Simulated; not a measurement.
# Magnetic state of EuMg2 from several starts

Does EuMg2 prefer parallel or opposed moments?

Program: an electronic-structure code. Level of theory: LDA with U = 6 eV on Eu f; plane-wave spin-polarised DFT, collinear, default PAW files, self-consistent single point. Results are calculated unless marked as measured.

In doubt: couplings from runs with rigid moments are approximate, which bears on exchange couplings and what follows from them.

## Step 1: The starting structure

Symmetry: Fd-3m, No. 227, cubic system. Conventional cell: a = 8.887 Å, b = 8.887 Å, c = 8.887 Å, α = 90.00°, β = 90.00°, γ = 90.00°. Nearest to Eu lie 12 Mg at 3.68 Å and 4 Eu at 3.85 Å. Nearest to Mg lie 6 Mg at 3.14 Å and 6 Eu at 3.68 Å. Farther neighbours are not listed.

## Step 2: Start 1: ferro ++

The first start has every moment pointing the same way.

Contents of input.yaml:

```yaml
crystal:
  lattice:
    - [0.0, 4.4435054367, 4.4435054367]
    - [4.4435054367, 0.0, 4.4435054367]
    - [4.4435054367, 4.4435054367, 0.0]
  atoms:
    - { symbol: Eu, position: [0.0, 0.0, 0.0], spin: 7.0 }
    - { symbol: Eu, position: [0.25, 0.25, 0.25], spin: 7.0 }
    - { symbol: Mg, position: [0.625, 0.625, 0.625] }
    - { symbol: Mg, position: [0.625, 0.625, 0.125] }
    - { symbol: Mg, position: [0.625, 0.125, 0.625] }
    - { symbol: Mg, position: [0.125, 0.625, 0.625] }
magnetization:
  spin_polarized: true
kpoints:
  mp_grid: { grid: [10, 10, 10] }
hamiltonian:
  xc: lda
  hubbard:
    sites: [{ species: Eu, l: f, u_eff: 6.0 }]
    projectors: ortho-atomic
scf:
  occupations: { method: fermi_dirac, width: 0.1 }
checkpoint:
  write: ground.run
  compress: false
  write_wavefunctions: false
  write_every: 100000
```

Command:

```console
dft run input.yaml --threads 4 --pin off --max-ram 8192MiB --backend cpu --events-out ev --progress --plain --runs-dir out
```

Numbers of over 12 decimals in the logs are rounded to 6 here.

Output:

```text
Engine: dft, aarch64-unknown-linux-gnu
Pseudopotentials: kind: paw
Pseudopotential: Eu, paw, valence charge 17, recommended cutoff 420 eV (normal), Eu.paw
Pseudopotential: Mg, paw, valence charge 10, recommended cutoff 420 eV (normal), Mg.paw
Functional definition: SPW92
  exchange = slater_x
  correlation = pw_c
Crystal: 6 atoms, lattice volume = 175.472 Å³
Basis set: ecut = 420 eV, 3479 PW (Γ)
Bands: 55, of which v1, the nominal top of the filled ones, is band 37 counted from 1 (36 counted from 0)
Symmetry: 48 space group operations
Space group: Fd-3m (ITA 227), of the structure as read, at distance tolerance 5.6e-5 Å
Magnetic group: BNS 227.128 (UNI 1630), of the structure as read, at distance tolerance 5.6e-5 Å
k-points: 47 of 1000
Non-local potential: Eu, projectors of the file, l = 0: 3, l = 1: 2, l = 2: 2, l = 3: 3
Non-local potential: Mg, projectors of the file, l = 0: 3, l = 1: 2, l = 2: 1
PAW form: soft (Blöchl's): semilocal exchange-correlation on the pseudo side does not see the compensation charge
PAW frozen core: Eu, regenerated for the run's functional, and the local potential with it (the file was generated under x = pbe(κ = 0.804, μ = 0.219515), c = pbe(β = 0.066725))
PAW frozen core: Mg, regenerated for the run's functional, and the local potential with it (the file was generated under x = pbe(κ = 0.804, μ = 0.219515), c = pbe(β = 0.066725))
PAW one-centre angular grid: Eu, 590 points (default); XC on 64 Gauss nodes
PAW one-centre angular grid: Mg, 110 points (default); XC on 64 Gauss nodes
Initial density: superposition of atomic densities (chi_scale 0.1, normalization cell)
Initial wavefunctions: pseudopotential atomic-orbital guess
Functional: x = slater, c = lda
SCF iter   1: F=—  HF=-24734.950623 eV  |F-HF|=—  |Δ(HF+E_count)|=         —  Δρ=4.95e-2 (↑4.95e-2 ↓2.50e-2)  dr2=6.33e0  dr2_m=1.20e0  M=14.534 μB ∫|m|=14.575 μB  β_m=0.30  ethr=3.10e-3  ⟨swp⟩=5.6  Hψ=18426  notcnv=0  defer=374
preconditioner: auto → Kerker (q_TF=auto, 2.363 Å⁻¹)  [metal: Δε(μ)=0.001 eV  Ē_g=7.370 eV  σ=0.100 eV  W_gap=0.00  n_scr=50 (ndim 8)  ℏωp=14.3 eV  f_vac=0.000  D(μ)=5.77/eV (n_scr^D=50)]
spin=Collinear: Kerker preconditioning applied to the charge; magnetization (m = ρ↑ − ρ↓) channel mixes plain (no charge-response kernel on spin).
SCF iter   2: F=—  HF=-24735.905764 eV  |F-HF|=—  |Δ(HF+E_count)|=   9.55e-1  Δρ=2.86e-2 (↑2.86e-2 ↓1.68e-2)  dr2=2.43e0  dr2_m=4.67e-1  M=14.523 μB ∫|m|=14.570 μB  β_m=0.44  ethr=3.10e-3  ⟨swp⟩=3.9  Hψ=11277  notcnv=0  defer=1
SCF iter   3: F=—  HF=-24737.471846 eV  |F-HF|=—  |Δ(HF+E_count)|=    1.57e0  Δρ=1.36e-2 (↑1.36e-2 ↓6.45e-3)  dr2=7.54e-1  dr2_m=7.50e-2  M=14.675 μB ∫|m|=14.712 μB  β_m=0.62  ethr=3.10e-3  ⟨swp⟩=5.2  Hψ=14903  notcnv=0  defer=3
SCF iter   4: F=—  HF=-24737.743190 eV  |F-HF|=—  |Δ(HF+E_count)|=   2.71e-1  Δρ=4.65e-3 (↑4.65e-3 ↓2.68e-3)  dr2=3.26e-2  dr2_m=1.18e-2  M=14.772 μB ∫|m|=14.797 μB  β_m=0.66  ethr=1.02e-3  ⟨swp⟩=6.9  Hψ=15430  notcnv=0  defer=82
SCF iter   5: F=—  HF=-24737.820850 eV  |F-HF|=—  |Δ(HF+E_count)|=   7.77e-2  Δρ=1.28e-3 (↑1.28e-3 ↓1.03e-3)  dr2=8.35e-3  dr2_m=5.91e-4  M=14.744 μB ∫|m|=14.771 μB  β_m=0.83  ethr=4.41e-5  ⟨swp⟩=4.3  Hψ=10194  notcnv=0  defer=18
SCF iter   6: F=—  HF=-24737.828799 eV  |F-HF|=—  |Δ(HF+E_count)|=   7.95e-3  Δρ=5.89e-4 (↑5.89e-4 ↓2.25e-4)  dr2=7.63e-4  dr2_m=1.07e-4  M=14.739 μB ∫|m|=14.765 μB  β_m=0.91  ethr=1.13e-5  ⟨swp⟩=3.2  Hψ=8868  notcnv=0  defer=8
SCF iter   7: F=—  HF=-24737.829210 eV  |F-HF|=—  |Δ(HF+E_count)|=   4.11e-4  Δρ=2.47e-4 (↑2.47e-4 ↓5.63e-5)  dr2=1.41e-4  dr2_m=2.42e-5  M=14.738 μB ∫|m|=14.765 μB  β_m=0.91  ethr=1.03e-6  ⟨swp⟩=2.2  Hψ=8201  notcnv=0  defer=4
Initial density: handed on by an earlier stage of this run
iter 1 solved again at ethr=2.47e-7 eV; its pass at ethr=1.35e-6 eV (dr2=1.83e-4 eV) is discarded
SCF iter   1: F=—  HF=-24737.829225 eV  |F-HF|=—  |Δ(HF+E_count)|=         —  Δρ=3.07e-4 (↑3.07e-4 ↓5.68e-5)  dr2=2.02e-4  dr2_m=3.78e-5  M=14.737 μB ∫|m|=14.764 μB  ethr=2.47e-7  ⟨swp⟩=3.0  Hψ=39785  notcnv=0  defer=13
iteration 1: the SCF starts in the orbital order of the open f shells that the search before it chose, by its bands or by converging an SCF in each of two, with that order's moments; no other order was found more than 0.2 meV higher (one found slightly lower counts as degenerate)
preconditioner: auto → Kerker (q_TF=auto, 2.363 Å⁻¹)  [metal: Δε(μ)=0.011 eV  Ē_g=6.410 eV  σ=0.100 eV  W_gap=0.03  n_scr=50 (ndim 8)  ℏωp=14.3 eV  f_vac=0.000  D(μ)=4.77/eV (n_scr^D=26)]
spin=Collinear: Kerker preconditioning applied to the charge; magnetization (m = ρ↑ − ρ↓) channel mixes plain (no charge-response kernel on spin).
SCF iter   2: F=—  HF=-24737.829555 eV  |F-HF|=—  |Δ(HF+E_count)|=   3.30e-4  Δρ=5.43e-4 (↑5.43e-4 ↓1.29e-4)  dr2=1.02e-3  dr2_m=8.29e-5  M=14.743 μB ∫|m|=14.770 μB  β_m=0.30  ethr=2.47e-7  ⟨swp⟩=2.7  Hψ=9321  notcnv=0
SCF iter   3: F=—  HF=-24737.829280 eV  |F-HF|=—  |Δ(HF+E_count)|=   2.75e-4  Δρ=1.54e-4 (↑1.54e-4 ↓8.62e-5)  dr2=2.68e-4  dr2_m=2.66e-6  M=14.741 μB ∫|m|=14.768 μB  β_m=0.35  ethr=2.47e-7  ⟨swp⟩=2.0  Hψ=8267  notcnv=0
SCF iter   4: F=—  HF=-24737.829233 eV  |F-HF|=—  |Δ(HF+E_count)|=   4.71e-5  Δρ=5.69e-5 (↑4.88e-5 ↓5.69e-5)  dr2=9.03e-5  dr2_m=4.64e-7  M=14.740 μB ∫|m|=14.767 μB  β_m=0.67  ethr=2.47e-7  ⟨swp⟩=1.5  Hψ=5954  notcnv=0
SCF iter   5: F=—  HF=-24737.829205 eV  |F-HF|=—  |Δ(HF+E_count)|=   2.77e-5  Δρ=1.74e-5 (↑1.74e-5 ↓1.32e-5)  dr2=2.76e-6  dr2_m=6.94e-8  M=14.740 μB ∫|m|=14.766 μB  β_m=0.84  ethr=1.22e-7  ⟨swp⟩=2.0  Hψ=6247  notcnv=0
SCF iter   6: F=-24737.829205 eV  HF=-24737.829205 eV  |F-HF|=3.48e-8  |Δ(HF+E_count)|=   4.73e-7  Δρ=2.96e-6 (↑2.96e-6 ↓2.72e-6)  dr2=7.53e-8  dr2_m=3.85e-9  M=14.739 μB ∫|m|=14.766 μB  ethr=1.35e-10  ⟨swp⟩=8.7  Hψ=22368  notcnv=0
SCF 1 converged in 6 iterations: F = -24737.829205 eV  dr2 = 7.53e-8
  greatest PAW one-centre occupation: 1.001 electrons in one spin orbital (limit 2), on the Eu atom at site 1 (counted from 0), in its partial waves of l = 0
SCF converged after 13 iterations (7 of them in the search for the orbital order of the open f shells)
Magnetization: 14.7394 μB (44.3697 up, 29.6303 down)
Absolute magnetization: 14.7672 μB (∫|ρ↑−ρ↓|, with the PAW one-centre terms)
Spin contamination: 0.0608 ħ² per cell (⟨S²⟩ above its minimum at these occupations)
Per-site moments (μB) at R_I (Å): [(7.064623, 1.519799), (7.064623, 1.519799), (0.021448, 1.296089), (0.021448, 1.296089), (0.021448, 1.296089), (0.021448, 1.296089)]
Free energy (F): -24737.829205 eV
Harris-Foulkes:  -24737.829205 eV  (|F-HF|=3.48e-8)
Internal energy: -24737.673622 eV  (E = F + TS)
E sigma→0 (E₀):  -24737.751413 eV
Entropy (-TS):   -0.155583 eV (-25.931 meV/atom)
Fermi energy:    6.956296 eV
--- Per-component energies (eV) ---
  E_band       = -1543.027743
  E_kinetic    = 996.220124
  E_local      = -10782.365719  (includes V_loc(G=0)·N_el)
  E_nonlocal   = 1365.777391
  E_hartree    = 4023.422558
  E_xc         = -458.400053
  E_vxc        = -544.200737  (∫ρ·V_xc dr)
  E_hubbard    = 0.252488  (on-site DFT+U / exact-exchange correction)
  E_vhub       = -41.270061  (the Hubbard potential's part of the band-sum identity)
  E_paw        = -13473.368116  (= ΣΔE_a)
  E_vpaw       = -584.037060  (= ΣTr[D̂ρ^β])
  E_aug_tail   = 0.000003  (compensation charges beyond the density's cutoff)
  E_ewald      = -6412.083991
  E_core_change = 2.871694  (= ΣΔE_core)
  E_smearing   = -0.155583  (= −TS)
  E_closure    = 0.000000  (closes the sum)
  Σ components = -24737.829205   (vs F -24737.829205, Δ=0.00e0)
--- Band table (eV; the first three rows and the last of 94) ---
  k-point 0 ↑: bands = [... 33 lower, 4.7085, 4.7085, 4.7085, 4.7485, 4.7485, 4.7485, 6.0493, 6.3038, ... 14 higher]
  k-point 1 ↑: bands = [... 33 lower, 4.7043, 4.7043, 4.7069, 4.7460, 4.7460, 4.7482, 5.5198, 6.0128, ... 14 higher]
  k-point 2 ↑: bands = [... 33 lower, 4.6928, 4.6979, 4.7059, 4.7398, 4.7398, 4.7474, 4.9224, 5.7402, ... 14 higher]
  k-point 46 ↓: bands = [... 33 lower, 8.7640, 9.3240, 9.3240, 10.2446, 10.2446, 11.1901, 11.1901, 11.8951, ... 14 higher]
Occupation matrices written to <dir>
```

The job ended after 35 s (4 threads of Arm Neoverse V2, shared host; peak memory 1.1 GiB).

In the SCF lines HF is the Harris–Foulkes energy and dr2 the Hartree energy of the density residual, in eV; the loop may stop once dr2 is under the threshold and the program's other checks hold. Hψ counts applications of the Hamiltonian.

Site moment by atom:

```tsv
atom	site moment (μB)
Eu1	7.06
Eu2	7.06
Mg3	0.02
Mg4	0.02
Mg5	0.02
Mg6	0.02
```

The run ends ferromagnetic, with moments up to 7.06 μB.

## Step 3: Run 2 (antiferro +−)

Now an order with opposed moments, at the same cutoff and smearing.

Edit input.yaml of step 2 so:

```diff
@@ -7,3 +7,3 @@
     - { symbol: Eu, position: [0.0, 0.0, 0.0], spin: 7.0 }
-    - { symbol: Eu, position: [0.25, 0.25, 0.25], spin: 7.0 }
+    - { symbol: Eu, position: [0.25, 0.25, 0.25], spin: -7.0 }
     - { symbol: Mg, position: [0.625, 0.625, 0.625] }
```

Output:

```text
[...]
Crystal: 6 atoms, lattice volume = 175.472 Å³
Basis set: ecut = 420 eV, 3479 PW (Γ)
Bands: 55, of which v1, the nominal top of the filled ones, is band 37 counted from 1 (36 counted from 0)
Symmetry: 24 space group operations
[...]
k-points: 47 of 1000 (time reversal used)
[...]
Starting magnetic order: antiferromagnet; an inversion exchanges its spin sublattices: spin-degenerate at every k-point
[...]
SCF iter   1: F=—  HF=-24734.920605 eV  |F-HF|=—  |Δ(HF+E_count)|=         —  Δρ=3.93e-2 (↑3.93e-2 ↓3.92e-2)  dr2=6.26e0  dr2_m=1.20e0  M=0.000 μB ∫|m|=14.257 μB  β_m=0.30  ethr=3.10e-3  ⟨swp⟩=5.9  Hψ=18938  notcnv=0  defer=12
[...]
SCF iter   5: F=-24737.803600 eV  HF=-24737.803600 eV  |F-HF|=6.11e-8  |Δ(HF+E_count)|=   1.09e-6  Δρ=3.65e-6 (↑2.44e-6 ↓3.65e-6)  dr2=9.78e-8  dr2_m=3.17e-9  M=-0.000 μB ∫|m|=14.326 μB  ethr=1.35e-10  ⟨swp⟩=8.6  Hψ=20590  notcnv=0
SCF 1 converged in 5 iterations: F = -24737.803600 eV  dr2 = 9.78e-8
[...]
SCF converged after 13 iterations (8 of them in the search for the orbital order of the open f shells)
Magnetization: -0.0000 μB (37.0000 up, 37.0000 down)
Absolute magnetization: 14.3256 μB (∫|ρ↑−ρ↓|, with the PAW one-centre terms)
[...]
Per-site moments (μB) at R_I (Å): [(7.012210, 1.519799), (-7.012218, 1.519799), (-1.4836121205401076e-6, 1.296089), (-1.4836121203909055e-6, 1.296089), (-1.4836121202549393e-6, 1.296089), (-1.4836121203448398e-6, 1.296089)]
Free energy (F): -24737.803600 eV
[...]
Internal energy: -24737.649755 eV  (E = F + TS)
E sigma→0 (E₀):  -24737.726677 eV
Entropy (-TS):   -0.153845 eV (-25.641 meV/atom)
Fermi energy:    6.940527 eV
[...]
--- Band table (eV; the first three rows and the last of 94) ---
  k-point 0 ↑: bands = [... 33 lower, 6.3923, 6.3923, 6.3923, 6.5299, 6.5299, 6.5299, 6.6253, 6.6253, ... 14 higher]
  k-point 1 ↑: bands = [... 33 lower, 6.1426, 6.1426, 6.2168, 6.5712, 6.5712, 6.9155, 6.9155, 7.0178, ... 14 higher]
  k-point 2 ↑: bands = [... 33 lower, 5.8685, 5.8685, 5.9989, 6.6818, 6.6818, 7.2980, 7.2980, 7.6383, ... 14 higher]
  k-point 46 ↓: bands = [... 33 lower, 4.7268, 4.7649, 6.6200, 6.6823, 7.4978, 7.6079, 8.3429, 8.5700, ... 14 higher]
Occupation matrices written to <dir>
```

Run time: 46 s. Hardware: 4 threads; peak memory 1.2 GiB.

Site moment by atom:

```tsv
atom	site moment (μB)
Eu1	7.01
Eu2	-7.01
Mg3	0.00
Mg4	0.00
Mg5	0.00
Mg6	0.00
```

The run ends antiferromagnetic, with moments up to 7.01 μB, 4.27 meV an atom above the first run in free energy.

## Step 4: Run 3 (antiferro q=(0,0,1/2) +−+−)

Wavevectors q are in fractions of the reciprocal vectors of the first cell as typed.

The cell is doubled to 12 atoms to hold this order.

input.yaml, the sections that differ from step 3:

```yaml
crystal:
  lattice:
    - [0.0, 4.4435054367, 4.4435054367]
    - [4.4435054367, 0.0, 4.4435054367]
    - [8.8870108734, 8.8870108734, 0.0]
  atoms:
    - { symbol: Eu, position: [0.0, 0.0, 0.0], spin: 7.0 }
    - { symbol: Eu, position: [0.0, 0.0, 0.5], spin: -7.0 }
    - { symbol: Eu, position: [0.25, 0.25, 0.125], spin: 7.0 }
    - { symbol: Eu, position: [0.25, 0.25, 0.625], spin: -7.0 }
    - { symbol: Mg, position: [0.625, 0.625, 0.3125] }
    - { symbol: Mg, position: [0.625, 0.625, 0.8125] }
    - { symbol: Mg, position: [0.625, 0.625, 0.0625] }
    - { symbol: Mg, position: [0.625, 0.625, 0.5625] }
    - { symbol: Mg, position: [0.625, 0.125, 0.3125] }
    - { symbol: Mg, position: [0.625, 0.125, 0.8125] }
    - { symbol: Mg, position: [0.125, 0.625, 0.3125] }
    - { symbol: Mg, position: [0.125, 0.625, 0.8125] }
kpoints:
  mp_grid: { grid: [10, 10, 5] }
# magnetization, hamiltonian, scf, checkpoint: as in step 3
```

Output:

```text
[...]
Crystal: 12 atoms, lattice volume = 350.943 Å³
Basis set: ecut = 420 eV, 6905 PW (Γ)
Bands: 106, of which v1, the nominal top of the filled ones, is band 74 counted from 1 (73 counted from 0)
Symmetry: 12 space group operations
[...]
k-points: 58 of 500
[...]
Free energy (F): -49475.641993 eV
[...]
Internal energy: -49475.331811 eV  (E = F + TS)
E sigma→0 (E₀):  -49475.486902 eV
Entropy (-TS):   -0.310182 eV (-25.849 meV/atom)
Fermi energy:    6.942599 eV
[...]
Occupation matrices written to <dir>
[key lines of the parts left out:]
SCF converged after 15 iterations (7 of them in the search for the orbital order of the open f shells)
Magnetization: -0.0000 μB (74.0000 up, 74.0000 down)
```

Wall time 2.7 min (4 threads); peak memory 3.5 GiB; 11 min of CPU time.

Site moment by atom:

```tsv
atom	site moment (μB)
Eu1	7.05
Eu2	-7.05
Eu3	7.05
Eu4	-7.05
Mg5	0.00
Mg6	0.00
Mg7	0.01
Mg8	-0.01
Mg9	0.00
Mg10	0.00
Mg11	0.00
Mg12	0.00
```

The run ends antiferromagnetic, with moments up to 7.05 μB, 1.37 meV an atom above the first run in free energy.

## Step 5: Run 4 (antiferro q=(0,1/2,1/2) +−+−)

The cell is doubled to 12 atoms to hold this order.

This run holds the same structure in another cell (b 6.284 → 12.568 Å, c 12.568 → 10.884 Å, α 60.0 → 30.0°, β 60.0 → 54.7°).

input.yaml, the sections that differ from step 4:

```yaml
crystal:
  lattice:
    - [0.0, 4.4435054367, 4.4435054367]
    - [8.8870108734, 0.0, 8.8870108734]
    - [8.8870108734, 4.4435054367, 4.4435054367]
  atoms:
    - { symbol: Eu, position: [0.0, 0.0, 0.0], spin: 7.0 }
    - { symbol: Eu, position: [0.0, 0.5, 0.0], spin: -7.0 }
    - { symbol: Eu, position: [0.25, 0.0, 0.25], spin: 7.0 }
    - { symbol: Eu, position: [0.25, 0.5, 0.25], spin: -7.0 }
    - { symbol: Mg, position: [0.625, 0.0, 0.625] }
    - { symbol: Mg, position: [0.625, 0.5, 0.625] }
    - { symbol: Mg, position: [0.625, 0.25, 0.125] }
    - { symbol: Mg, position: [0.625, 0.75, 0.125] }
    - { symbol: Mg, position: [0.625, 0.75, 0.625] }
    - { symbol: Mg, position: [0.625, 0.25, 0.625] }
    - { symbol: Mg, position: [0.125, 0.0, 0.625] }
    - { symbol: Mg, position: [0.125, 0.5, 0.625] }
kpoints:
  mp_grid: { grid: [10, 5, 10] }
# magnetization, hamiltonian, scf, checkpoint: as in step 4
```

Output:

```text
Engine: dft, aarch64-unknown-linux-gnu
Pseudopotentials: kind: paw
Pseudopotential: Eu, paw, valence charge 17, recommended cutoff 420 eV (normal), Eu.paw
Pseudopotential: Mg, paw, valence charge 10, recommended cutoff 420 eV (normal), Mg.paw
Functional definition: SPW92
  exchange = slater_x
  correlation = pw_c
Crystal: 12 atoms, lattice volume = 350.943 Å³
Basis set: ecut = 420 eV, 6857 PW (Γ)
Bands: 106, of which v1, the nominal top of the filled ones, is band 74 counted from 1 (73 counted from 0)
Symmetry: 8 space group operations
[...]
SCF iter   4: F=—  HF=-49475.641075 eV  |F-HF|=—  |Δ(HF+E_count)|=   1.85e-4  Δρ=7.34e-5 (↑7.34e-5 ↓7.27e-5)  dr2=3.30e-4  dr2_m=1.84e-6  M=-0.000 μB ∫|m|=29.106 μB  β_m=0.67  ethr=5.54e-7  ⟨swp⟩=2.0  Hψ=26580  notcnv=0
SCF iter   5: F=—  HF=-49475.640973 eV  |F-HF|=—  |Δ(HF+E_count)|=   1.02e-4  Δρ=2.16e-5 (↑2.15e-5 ↓2.16e-5)  dr2=1.09e-5  dr2_m=3.01e-7  M=-0.000 μB ∫|m|=29.104 μB  β_m=0.84  ethr=2.23e-7  ⟨swp⟩=2.0  Hψ=30447  notcnv=0
Error: SIGTERM received: cancelled by the caller after 5 completed SCF iterations
```

Wall time 4.9 min (4 threads); peak memory 5.7 GiB.

The run was cut off at its time limit.

The program's message: “Error: SIGTERM received: cancelled by the caller after 5 completed SCF iterations”

## Step 6: Energies of the orders

Lowest of the starts tried; no proof of the ground state. Ranking, by row:

```tsv
typed order	final state	order kept	energy over the lowest (meV an atom)	energy (meV a magnetic atom)	largest moment (μB)	net moment (μB a cell)	atoms
ferro ++	ferromagnetic	yes	0	0	7.065	14.74	6
antiferro q=(0,0,1/2) +-+-	antiferromagnetic	yes	1.368	4.104	7.045	0	12
antiferro +-	antiferromagnetic	yes	4.267	12.8	7.012	0	6
```

## Step 7: Against a Heisenberg model

Couplings from a run on the lowest state (rigid moments), the nearest shells, then any above a tenth of the largest J:

```tsv
pair	distance (Å)	mean J (meV)	range within the shell (meV)
Eu–Eu	3.85	1.24	0
Eu–Eu	6.28	-0.0924	0
Eu–Eu	7.37	0.183	0
Eu–Eu	8.89	-0.0190	0
Eu–Eu	9.68	0.00272	0
```

With E = −Σ J e·e over ordered pairs, summed pair by pair out to 10.88 Å, the orders cost (meV a magnetic atom):

```tsv
typed order	self-consistent	from the couplings
ferro ++	0.0	0.0
antiferro q=(0,0,1/2) +-+-	4.1	4.4
antiferro +-	12.8	14.4
```

## Step 8: Results

- lowest state found: ferromagnetic (typed ferro ++)
- largest site moment in that state: 7.06 μB
- net moment a cell in that state: 14.7 μB
- next state: antiferromagnetic, 4.10 meV a magnetic atom higher

In words: Of the runs that finished, the ferromagnetic state from the start «ferro ++» lies lowest, with moments up to 7.06 μB, 4.1 meV a magnetic atom below the next, an antiferromagnetic state. The moments on Eu change by no more than 1 % between the orders, so they keep their size. The couplings rank the orders as the self-consistent runs do; the largest miss is 1.58 meV, on an order at 12.8 meV. Not in the ranking, since the run did not finish: «antiferro q=(0,1/2,1/2) +−+−».

Caveats: Only free energies at a smearing of 0.1 eV are compared; with states at the Fermi level the differences shift at zero width. Only 3 distinct end states were reached, which is no proof of the ground state: further patterns and wavevectors are not in the ranking. The cell is a computed entry of a database, at its computed volume; whether it is the phase that this substance takes at low temperature was not checked, so the results belong to this structure alone. The 4f shell is half filled, so it carries no orbital moment to first order.

[Logs and program files are shortened in this print: banners, set-up blocks, solver, clock and traceback lines can be left out without a mark of their own.]

[Logs are printed without paths, hosts, clocks, repeated set-up lines and the standing remarks that a program may print on its own settings, such as how far it seeks lower states.]

[Hosts, paths, dates, database ids (printed as entryN), source tags and the programs' standing remarks are cut or masked in the printed files.]

[Where a cell is said to come from a database of computed structures, the database is the Materials Project.]
